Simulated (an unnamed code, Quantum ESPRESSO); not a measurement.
## WSe2 (001), 2H: biaxial strain and the free axis

A thin film takes the in-plane lattice of its substrate and is free along the normal. How do the free axis and the stress follow the misfit? The strained cell has c along the film normal; unstrained it is a = 3.2800 Å, b = 3.2800 Å, c = 12.7775 Å, α = 90.00°, β = 90.00°, γ = 120.00°, with 6 atoms.

Calculated with Quantum ESPRESSO 7.5, PBE-D3(BJ), PseudoDojo 0.4.1 norm-conserving potentials, cutoff 1170 eV, Fermi–Dirac smearing 0.02 eV, k-mesh 10×10×3, no spin polarisation, no spin-orbit coupling.

Relaxed positions at 0 %:

```
atom       x       y       z
   W  0.3333  0.6667  0.2500
   W  0.6667  0.3333  0.7500
  Se  0.3333  0.6667  0.6181
  Se  0.6667  0.3333  0.1181
  Se  0.3333  0.6667  0.8819
  Se  0.6667  0.3333  0.3819
```

| ε∥ (%) | a (Å) | c (Å) | ε⊥ (%) | σ (GPa, tension positive) |
| --- | --- | --- | --- | --- |
| −3 | 3.1816 | 12.9307 | 1.199 | −7.88 |
| −2 | 3.2144 | 12.8777 | 0.784 | −5.04 |
| 0 | 3.2800 | 12.7775 | 0.000 | 0.00 |
| 1 | 3.3128 | 12.7300 | −0.372 | 2.24 |
| 2 | 3.3456 | 12.6831 | −0.739 | 4.32 |
| 3 | 3.3784 | 12.6371 | −1.099 | 6.25 |

**Question.** A film of this kind shows the reflection with d = c/8 at 2θ = 57.422° (Cu Kα1, λ = 1.5406 Å). What are its in-plane strain and stress?

Least squares with y = y0 + y1 ε + y2 ε² (ε in %) gives ε⊥ = 0.002 + (−0.3822) ε + (0.0053) ε² and σ = −0.01 + (2.350) ε + (−0.090) ε² GPa. The linear terms put the ratio of free to applied strain at −0.382 and the biaxial modulus at 235 GPa.

Bragg's law gives c = 8λ/(2 sin θ) = 12.8279 Å, so ε⊥ = 0.394 %. Solving the quadratic for the root near zero gives ε∥ = −1.01 % and σ = −2.47 GPa. The run was made at −1 % and its stress is −2.42 GPa.

With c as the unique axis, zero normal stress gives ε⊥/ε∥ = −2C13/C33 for relaxed atoms, so 2C13/C33 is about 0.38.

The negative ε² term means that the crystal stiffens in compression and softens in tension.

The same fit over all rows at other levels or in other programs gives the strain ratio = −0.381 with PBE-D3(BJ) (unnamed code) and −0.395 with PBE-D3(BJ) (Quantum ESPRESSO, GBRV).

Wall times in the study that this comes from, which may hold more runs than are used here (PBE-D3(BJ), WSe2, 6 atoms, k-mesh 10×10×3), on shared hosts:

| program | run | cutoff | hardware | runs | wall time |
| --- | --- | --- | --- | --- | --- |
| unnamed code | cell relaxation | 600 eV | 4 threads of Arm Neoverse V1 | 1 | 22 s |
| unnamed code | cell relaxation and bands | 600 eV | 4 threads of Arm Neoverse V1 | 7 | 17 to 27 s each |

[Logs are printed without paths, hosts, clocks, repeated set-up lines and the standing remarks that a program may print on its own settings, such as how far it seeks lower states.]
